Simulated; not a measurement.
# CeTiGe3: parallel and opposed starts, part 3 of 3

Aim: find out whether CeTiGe3 carries moments, and which collinear order costs least.

Plane-wave spin-polarised DFT; first run at PBE with U = 6 eV on Ce f; each input names its own settings.

So far, largest site moment (μB): step 2 (order 1, typed as ferro ++) 0.988; step 3 (run 2 (antiferro +−)) 0.989; step 4 (start 3: antiferro q=(0,1/2,0) +−−+) 0.991; step 5 (order 4, typed as antiferro q=(0,1/2,1/2) +−+−) 0.993.

In doubt: a part-filled 4f shell, where there is one, can sit in one of many states (steps 6, 7, 8, 9), so energies may not be the lowest and differences between runs may mislead.

**6. Start 5: antiferro q=(0,1/2,0) +−+−**

Level of this step: PBE with U = 6 eV on Ce f; plane-wave spin-polarised DFT, collinear, default PAW files, self-consistent single point.

A self-consistent run from these starting moments shows which magnetic state they lead to.

The shells start from the occupation matrices of the lowest run so far, in the hope that the orders share one orbital state.

This order needs a doubled cell of 20 atoms.

Contents of input.yaml:

```yaml
crystal:
  lattice:
    - [6.2496957815, 0.0, 0.0]
    - [-6.2496957816, 10.8247906254, 0.0]
    - [0.0, 0.0, 5.8854743101]
  atoms:
    - { symbol: Ce, position: [0.33333333, 0.333333335, 0.25], spin: 1.0 }
    - { symbol: Ce, position: [0.33333333, 0.833333335, 0.25], spin: -1.0 }
    - { symbol: Ce, position: [0.66666667, 0.166666665, 0.75], spin: 1.0 }
    - { symbol: Ce, position: [0.66666667, 0.666666665, 0.75], spin: -1.0 }
    - { symbol: Ti, position: [0.0, 0.0, 0.5] }
    - { symbol: Ti, position: [0.0, 0.5, 0.5] }
    - { symbol: Ti, position: [0.0, 0.0, 0.0] }
    - { symbol: Ti, position: [0.0, 0.5, 0.0] }
    - { symbol: Ge, position: [0.19789476, 0.19789476, 0.75] }
    - { symbol: Ge, position: [0.19789476, 0.69789476, 0.75] }
    - { symbol: Ge, position: [0.80210524, 0.30210524, 0.25] }
    - { symbol: Ge, position: [0.80210524, 0.80210524, 0.25] }
    - { symbol: Ge, position: [0.60421048, 0.40105262, 0.75] }
    - { symbol: Ge, position: [0.60421048, 0.90105262, 0.75] }
    - { symbol: Ge, position: [0.39578952, 0.09894738, 0.25] }
    - { symbol: Ge, position: [0.39578952, 0.59894738, 0.25] }
    - { symbol: Ge, position: [0.19789476, 0.40105262, 0.75] }
    - { symbol: Ge, position: [0.19789476, 0.90105262, 0.75] }
    - { symbol: Ge, position: [0.80210524, 0.09894738, 0.25] }
    - { symbol: Ge, position: [0.80210524, 0.59894738, 0.25] }
magnetization:
  spin_polarized: true
kpoints:
  mp_grid: { grid: [6, 3, 6] }
hamiltonian:
  xc: pbe
  hubbard:
    occupation_matrices:
      a0_more:
        matrix:
          - [0.5584, 0.0003, 0.0005, -0.0001, 0.0, 0.4879, 0.0001]
          - [0.0003, 0.009, 0.0, 0.0002, 0.0, 0.0003, 0.0]
          - [0.0005, 0.0, 0.009, 0.0, -0.0002, 0.0005, 0.0]
          - [-0.0001, 0.0002, 0.0, 0.0056, 0.0, -0.0001, 0.0]
          - [0.0, 0.0, -0.0002, 0.0, 0.0056, 0.0, 0.0]
          - [0.4879, 0.0003, 0.0005, -0.0001, 0.0, 0.4405, 0.0001]
          - [0.0001, 0.0, 0.0, 0.0, 0.0, 0.0001, 0.0064]
      a0_less:
        matrix:
          - [0.0046, 0.0, 0.0, 0.0, 0.0, -0.0007, 0.0]
          - [0.0, 0.0083, 0.0, 0.0001, 0.0, 0.0, 0.0]
          - [0.0, 0.0, 0.0083, 0.0, -0.0001, 0.0, 0.0]
          - [0.0, 0.0001, 0.0, 0.0049, 0.0, 0.0, 0.0]
          - [0.0, 0.0, -0.0001, 0.0, 0.0049, 0.0, 0.0]
          - [-0.0007, 0.0, 0.0, 0.0, 0.0, 0.0078, 0.0]
          - [0.0, 0.0, 0.0, 0.0, 0.0, 0.0, 0.0059]
      a1_more:
        matrix:
          - [0.5584, 0.0003, 0.0005, -0.0001, 0.0, 0.4879, 0.0001]
          - [0.0003, 0.009, 0.0, 0.0002, 0.0, 0.0003, 0.0]
          - [0.0005, 0.0, 0.009, 0.0, -0.0002, 0.0005, 0.0]
          - [-0.0001, 0.0002, 0.0, 0.0056, 0.0, -0.0001, 0.0]
          - [0.0, 0.0, -0.0002, 0.0, 0.0056, 0.0, 0.0]
          - [0.4879, 0.0003, 0.0005, -0.0001, 0.0, 0.4405, 0.0001]
          - [0.0001, 0.0, 0.0, 0.0, 0.0, 0.0001, 0.0064]
      a1_less:
        matrix:
          - [0.0046, 0.0, 0.0, 0.0, 0.0, -0.0007, 0.0]
          - [0.0, 0.0083, 0.0, 0.0001, 0.0, 0.0, 0.0]
          - [0.0, 0.0, 0.0083, 0.0, -0.0001, 0.0, 0.0]
          - [0.0, 0.0001, 0.0, 0.0049, 0.0, 0.0, 0.0]
          - [0.0, 0.0, -0.0001, 0.0, 0.0049, 0.0, 0.0]
          - [-0.0007, 0.0, 0.0, 0.0, 0.0, 0.0078, 0.0]
          - [0.0, 0.0, 0.0, 0.0, 0.0, 0.0, 0.0059]
    sites:
      - { site: 0, l: f, u_eff: 6.0, starting_ns: [{ spin: up, occupation_matrix: a0_more }, { spin: down, occupation_matrix: a0_less }] }
      - { site: 1, l: f, u_eff: 6.0, starting_ns: [{ spin: up, occupation_matrix: a0_less }, { spin: down, occupation_matrix: a0_more }] }
      - { site: 2, l: f, u_eff: 6.0, starting_ns: [{ spin: up, occupation_matrix: a1_more }, { spin: down, occupation_matrix: a1_less }] }
      - { site: 3, l: f, u_eff: 6.0, starting_ns: [{ spin: up, occupation_matrix: a1_less }, { spin: down, occupation_matrix: a1_more }] }
scf:
  occupations: { method: fermi_dirac, width: 0.15 }
  lower_state_search: "off"
checkpoint:
  write: ground.run
  compress: false
  write_wavefunctions: false
  write_every: 100000
```

Run with:

```console
> dft run input.yaml --threads 8 --pin off --max-ram 15360MiB --backend cpu --events-out ev --progress --plain --runs-dir out
```

Numbers of over 12 decimals in the logs are rounded to 6 here.

What it wrote:

```text
[...]
Crystal: 20 atoms, lattice volume = 398.162 Å³
Basis set: ecut = 420 eV, 7775 PW (Γ)
Bands: 161, of which v1, the nominal top of the filled ones, is band 132 counted from 1 (131 counted from 0)
Symmetry: 2 space group operations
k-points: 56 of 108
[...]
Starting moments: Σ|m| = 4 μB on 4 of 20 sites
[...]
k-point 1 ↑: bands = [... 128 lower, 12.0893, 12.1244, 12.1342, 12.9256, 13.3470, 13.4747, 13.4748, 14.1715, ... 32 higher]
  k-point 2 ↑: bands = [... 128 lower, 12.4981, 12.4984, 12.6152, 13.1171, 13.2471, 13.4910, 13.8041, 13.8050, ... 32 higher]
  k-point 55 ↓: bands = [... 128 lower, 12.0143, 12.0296, 12.4705, 12.4860, 13.4372, 13.4412, 14.0342, 14.0804, ... 32 higher]
Occupation matrices written to <dir>
[key lines of the parts left out:]
SCF converged after 18 iterations (16 of them on 161 bands)
Magnetization: 0.0000 μB (132.0000 up, 132.0000 down)
Free energy (F): -87851.156418 eV
Fermi energy:    13.049868 eV
```

It took 2.5 min on 8 threads of Arm Neoverse V1, shared host; peak memory 7.4 GiB.

The run ends antiferromagnetic, with moments up to 0.991 μB.

**7. Start 6: antiferro q=(0,1/2,0) +−−+**

The same order again, its shells started from the orbital state of the lowest run.

Changes to input.yaml since step 6:

```diff
@@ -8,4 +8,4 @@
     - { symbol: Ce, position: [0.33333333, 0.833333335, 0.25], spin: -1.0 }
-    - { symbol: Ce, position: [0.66666667, 0.166666665, 0.75], spin: 1.0 }
-    - { symbol: Ce, position: [0.66666667, 0.666666665, 0.75], spin: -1.0 }
+    - { symbol: Ce, position: [0.66666667, 0.166666665, 0.75], spin: -1.0 }
+    - { symbol: Ce, position: [0.66666667, 0.666666665, 0.75], spin: 1.0 }
     - { symbol: Ti, position: [0.0, 0.0, 0.5] }
@@ -73,4 +73,4 @@
       - { site: 1, l: f, u_eff: 6.0, starting_ns: [{ spin: up, occupation_matrix: a0_less }, { spin: down, occupation_matrix: a0_more }] }
-      - { site: 2, l: f, u_eff: 6.0, starting_ns: [{ spin: up, occupation_matrix: a1_more }, { spin: down, occupation_matrix: a1_less }] }
-      - { site: 3, l: f, u_eff: 6.0, starting_ns: [{ spin: up, occupation_matrix: a1_less }, { spin: down, occupation_matrix: a1_more }] }
+      - { site: 2, l: f, u_eff: 6.0, starting_ns: [{ spin: up, occupation_matrix: a1_less }, { spin: down, occupation_matrix: a1_more }] }
+      - { site: 3, l: f, u_eff: 6.0, starting_ns: [{ spin: up, occupation_matrix: a1_more }, { spin: down, occupation_matrix: a1_less }] }
 scf:
```

What it wrote:

```text
[...]
Crystal: 20 atoms, lattice volume = 398.162 Å³
Basis set: ecut = 420 eV, 7775 PW (Γ)
Bands: 161, of which v1, the nominal top of the filled ones, is band 132 counted from 1 (131 counted from 0)
Symmetry: 2 space group operations
k-points: 56 of 108
[...]
Starting moments: Σ|m| = 4 μB on 4 of 20 sites
[...]
k-point 1 ↑: bands = [... 128 lower, 12.0880, 12.1242, 12.1260, 12.9256, 13.3469, 13.4746, 13.4747, 14.1726, ... 32 higher]
  k-point 2 ↑: bands = [... 128 lower, 12.4981, 12.4984, 12.6152, 13.1170, 13.2480, 13.4902, 13.8036, 13.8052, ... 32 higher]
  k-point 55 ↓: bands = [... 128 lower, 12.0125, 12.0298, 12.4706, 12.4862, 13.4377, 13.4407, 14.0285, 14.0850, ... 32 higher]
Occupation matrices written to <dir>
[key lines of the parts left out:]
SCF converged after 18 iterations (16 of them on 161 bands)
Magnetization: 0.0000 μB (132.0000 up, 132.0000 down)
Free energy (F): -87851.155990 eV
Fermi energy:    13.049709 eV
```

The job ended after 2.4 min (8 threads; peak memory 7.3 GiB; 19 min of CPU time).

The run ends antiferromagnetic, with moments up to 0.991 μB.

It ends on the same state as the earlier run of this order.

**8. Run 7 (ferro ++)**

The same order again, its shells started from the orbital state of the lowest run.

Contents of input.yaml:

```yaml
crystal:
  lattice:
    - [6.2496957815, 0.0, 0.0]
    - [-3.1248478908, 5.4123953127, 0.0]
    - [0.0, 0.0, 5.8854743101]
  atoms:
    - { symbol: Ce, position: [0.33333333, 0.66666667, 0.25], spin: 1.0 }
    - { symbol: Ce, position: [0.66666667, 0.33333333, 0.75], spin: 1.0 }
    - { symbol: Ti, position: [0.0, 0.0, 0.5] }
    - { symbol: Ti, position: [0.0, 0.0, 0.0] }
    - { symbol: Ge, position: [0.19789476, 0.39578952, 0.75] }
    - { symbol: Ge, position: [0.80210524, 0.60421048, 0.25] }
    - { symbol: Ge, position: [0.60421048, 0.80210524, 0.75] }
    - { symbol: Ge, position: [0.39578952, 0.19789476, 0.25] }
    - { symbol: Ge, position: [0.19789476, 0.80210524, 0.75] }
    - { symbol: Ge, position: [0.80210524, 0.19789476, 0.25] }
magnetization:
  spin_polarized: true
kpoints:
  mp_grid: { grid: [6, 6, 6] }
hamiltonian:
  xc: pbe
  hubbard:
    occupation_matrices:
      a0_more:
        matrix:
          - [0.5584, 0.0003, 0.0005, -0.0001, 0.0, 0.4879, 0.0001]
          - [0.0003, 0.009, 0.0, 0.0002, 0.0, 0.0003, 0.0]
          - [0.0005, 0.0, 0.009, 0.0, -0.0002, 0.0005, 0.0]
          - [-0.0001, 0.0002, 0.0, 0.0056, 0.0, -0.0001, 0.0]
          - [0.0, 0.0, -0.0002, 0.0, 0.0056, 0.0, 0.0]
          - [0.4879, 0.0003, 0.0005, -0.0001, 0.0, 0.4405, 0.0001]
          - [0.0001, 0.0, 0.0, 0.0, 0.0, 0.0001, 0.0064]
      a0_less:
        matrix:
          - [0.0046, 0.0, 0.0, 0.0, 0.0, -0.0007, 0.0]
          - [0.0, 0.0083, 0.0, 0.0001, 0.0, 0.0, 0.0]
          - [0.0, 0.0, 0.0083, 0.0, -0.0001, 0.0, 0.0]
          - [0.0, 0.0001, 0.0, 0.0049, 0.0, 0.0, 0.0]
          - [0.0, 0.0, -0.0001, 0.0, 0.0049, 0.0, 0.0]
          - [-0.0007, 0.0, 0.0, 0.0, 0.0, 0.0078, 0.0]
          - [0.0, 0.0, 0.0, 0.0, 0.0, 0.0, 0.0059]
      a1_more:
        matrix:
          - [0.5584, 0.0003, 0.0005, -0.0001, 0.0, 0.4879, 0.0001]
          - [0.0003, 0.009, 0.0, 0.0002, 0.0, 0.0003, 0.0]
          - [0.0005, 0.0, 0.009, 0.0, -0.0002, 0.0005, 0.0]
          - [-0.0001, 0.0002, 0.0, 0.0056, 0.0, -0.0001, 0.0]
          - [0.0, 0.0, -0.0002, 0.0, 0.0056, 0.0, 0.0]
          - [0.4879, 0.0003, 0.0005, -0.0001, 0.0, 0.4405, 0.0001]
          - [0.0001, 0.0, 0.0, 0.0, 0.0, 0.0001, 0.0064]
      a1_less:
        matrix:
          - [0.0046, 0.0, 0.0, 0.0, 0.0, -0.0007, 0.0]
          - [0.0, 0.0083, 0.0, 0.0001, 0.0, 0.0, 0.0]
          - [0.0, 0.0, 0.0083, 0.0, -0.0001, 0.0, 0.0]
          - [0.0, 0.0001, 0.0, 0.0049, 0.0, 0.0, 0.0]
          - [0.0, 0.0, -0.0001, 0.0, 0.0049, 0.0, 0.0]
          - [-0.0007, 0.0, 0.0, 0.0, 0.0, 0.0078, 0.0]
          - [0.0, 0.0, 0.0, 0.0, 0.0, 0.0, 0.0059]
    sites:
      - { site: 0, l: f, u_eff: 6.0, starting_ns: [{ spin: up, occupation_matrix: a0_more }, { spin: down, occupation_matrix: a0_less }] }
      - { site: 1, l: f, u_eff: 6.0, starting_ns: [{ spin: up, occupation_matrix: a1_more }, { spin: down, occupation_matrix: a1_less }] }
scf:
  occupations: { method: fermi_dirac, width: 0.15 }
  lower_state_search: "off"
checkpoint:
  write: ground.run
  compress: false
  write_wavefunctions: false
  write_every: 100000
```

What it wrote:

```text
[...]
Crystal: 10 atoms, lattice volume = 199.081 Å³
Basis set: ecut = 420 eV, 3895 PW (Γ)
Bands: 81, of which v1, the nominal top of the filled ones, is band 66 counted from 1 (65 counted from 0)
Symmetry: 2 space group operations
k-points: 112 of 216
[...]
Starting moments: Σ|m| = 2 μB on 2 of 10 sites
[...]
k-point 1 ↑: bands = [... 62 lower, 11.8548, 11.8914, 11.8914, 12.0537, 12.9134, 13.4598, 13.4598, 14.3786, ... 15 higher]
  k-point 2 ↑: bands = [... 62 lower, 12.1931, 12.1931, 12.4957, 12.4957, 13.2305, 13.7902, 13.7902, 14.2682, ... 15 higher]
  k-point 111 ↓: bands = [... 62 lower, 12.0727, 12.0727, 13.0415, 13.0415, 13.2625, 13.2625, 14.5877, 14.5877, ... 15 higher]
Occupation matrices written to <dir>
[key lines of the parts left out:]
SCF converged after 18 iterations (16 of them on 81 bands)
Magnetization: 1.9984 μB (66.9992 up, 65.0008 down)
Free energy (F): -43925.577971 eV
Fermi energy:    13.049660 eV
```

Run time: 98 s. Hardware: 8 threads; peak memory 3.5 GiB; 13 min of CPU time.

The run ends ferromagnetic, with moments up to 0.988 μB.

It ends on the same state as the earlier run of this order.

**9. Order 8, typed as antiferro +−**

An open shell under U can end in several orbital states, so this order is run again from the occupation matrices of the lowest run so far.

Changes to input.yaml since step 8:

```diff
@@ -7,3 +7,3 @@
     - { symbol: Ce, position: [0.33333333, 0.66666667, 0.25], spin: 1.0 }
-    - { symbol: Ce, position: [0.66666667, 0.33333333, 0.75], spin: 1.0 }
+    - { symbol: Ce, position: [0.66666667, 0.33333333, 0.75], spin: -1.0 }
     - { symbol: Ti, position: [0.0, 0.0, 0.5] }
@@ -62,3 +62,3 @@
       - { site: 0, l: f, u_eff: 6.0, starting_ns: [{ spin: up, occupation_matrix: a0_more }, { spin: down, occupation_matrix: a0_less }] }
-      - { site: 1, l: f, u_eff: 6.0, starting_ns: [{ spin: up, occupation_matrix: a1_more }, { spin: down, occupation_matrix: a1_less }] }
+      - { site: 1, l: f, u_eff: 6.0, starting_ns: [{ spin: up, occupation_matrix: a1_less }, { spin: down, occupation_matrix: a1_more }] }
 scf:
```

What it wrote:

```text
[...]
Crystal: 10 atoms, lattice volume = 199.081 Å³
Basis set: ecut = 420 eV, 3895 PW (Γ)
Bands: 81, of which v1, the nominal top of the filled ones, is band 66 counted from 1 (65 counted from 0)
Symmetry: 1 space group operations
k-points: 112 of 216 (time reversal used)
[...]
Starting moments: Σ|m| = 2 μB on 2 of 10 sites
[...]
k-point 1 ↑: bands = [... 62 lower, 11.8954, 11.9011, 12.0202, 12.9254, 13.4677, 13.4815, 14.3825, 14.3914, ... 15 higher]
  k-point 2 ↑: bands = [... 62 lower, 12.2033, 12.4946, 12.5021, 13.2476, 13.7951, 13.8148, 14.2815, 14.2817, ... 15 higher]
  k-point 111 ↓: bands = [... 62 lower, 11.4336, 12.0724, 12.0763, 13.0328, 13.0571, 13.2528, 13.2763, 14.5476, ... 15 higher]
Occupation matrices written to <dir>
[key lines of the parts left out:]
SCF converged after 18 iterations (16 of them on 81 bands)
Magnetization: -0.0000 μB (66.0000 up, 66.0000 down)
Free energy (F): -43925.577606 eV
Fermi energy:    13.049658 eV
```

Wall time 3.2 min (8 threads); peak memory 3.4 GiB.

The run ends antiferromagnetic, with moments up to 0.989 μB.

It ends on the same state as the earlier run of this order.

**10. Energies of the orders**

Lowest of the starts tried; no proof of the ground state. Ranking, by row:

| typed order | final state | order kept | energy over the lowest (meV an atom) | energy (meV a magnetic atom) | largest moment (μB) | net moment (μB a cell) | atoms |
| --- | --- | --- | --- | --- | --- | --- | --- |
| antiferro q=(0,1/2,1/2) +-+- | antiferromagnetic | yes | 0 | 0 | 0.993 | 0 | 20 |
| antiferro q=(0,1/2,0) +-+- | antiferromagnetic | yes | 0.032 | 0.158 | 0.991 | 0 | 20 |
| antiferro q=(0,1/2,0) +--+ | antiferromagnetic | yes | 0.053 | 0.265 | 0.991 | 0 | 20 |
| ferro ++ | ferromagnetic | yes | 0.055 | 0.277 | 0.988 | 1.998 | 10 |
| antiferro +- | antiferromagnetic | yes | 0.092 | 0.46 | 0.989 | 0 | 10 |

**11. Summary of results**

| Quantity | Value |
| --- | --- |
| lowest state found | antiferromagnetic (typed antiferro q=(0,1/2,1/2) +−+−) |
| largest site moment in that state | 0.993 μB |
| net moment a cell in that state | 0 μB |
| next state | antiferromagnetic, 0.158 meV a magnetic atom higher |

What this shows: Of the runs that finished, the antiferromagnetic state from the start «antiferro q=(0,1/2,1/2) +−+−» lies lowest, with moments up to 0.993 μB, 0.16 meV a magnetic atom below the next, another antiferromagnetic state. The two lowest states lie so close that the mesh, the functional or spin–orbit coupling could swap them. The moments on Ce change by no more than 1 % between the orders, so they keep their size.

What this leaves open: Only free energies at a smearing of 0.15 eV are compared; with states at the Fermi level the differences shift at zero width. Only 5 distinct end states were reached, which is no proof of the ground state: further patterns and wavevectors are not in the ranking. Computed site moments are spin alone, and a bulk measurement is set against the net moment of the parallel state; measured ones hold the orbital part as well. The cell is a computed entry of a database, at its computed volume; whether it is the phase that this substance takes at low temperature was not checked, so the results belong to this structure alone. The program's own search for lower states was off in the run that this rests on. Compounds of Ce, Sm and Yb can be of mixed valence; a U then imposes a local moment that the real crystal need not have. Open f shells have many stationary orbital fillings and no spin–orbit coupling acts here, so the state need not be the lowest and spin-only moments miss the orbital part.

Computed beside measured:

| quantity | measured | PBE with U = 6 eV on Ce f |
| --- | --- | --- |
| moment (net of the parallel state, a Ce) (μB) | 1.72 | 1.00 (-41.9 %) |

Measured values from arxiv:1711.02605 (2017).

**Verdict.** The moment is off by -41.9 %. No cell relaxation is part of this session.

[Logs and program files are shortened in this print: banners, set-up blocks, solver, clock and traceback lines can be left out without a mark of their own.]

[Logs are printed without paths, hosts, clocks, repeated set-up lines and the standing remarks that a program may print on its own settings, such as how far it seeks lower states.]

[Hosts, paths, dates, database ids (printed as entryN), source tags and the programs' standing remarks are cut or masked in the printed files.]

[Where a cell is said to come from a database of computed structures, the database is the Materials Project.]
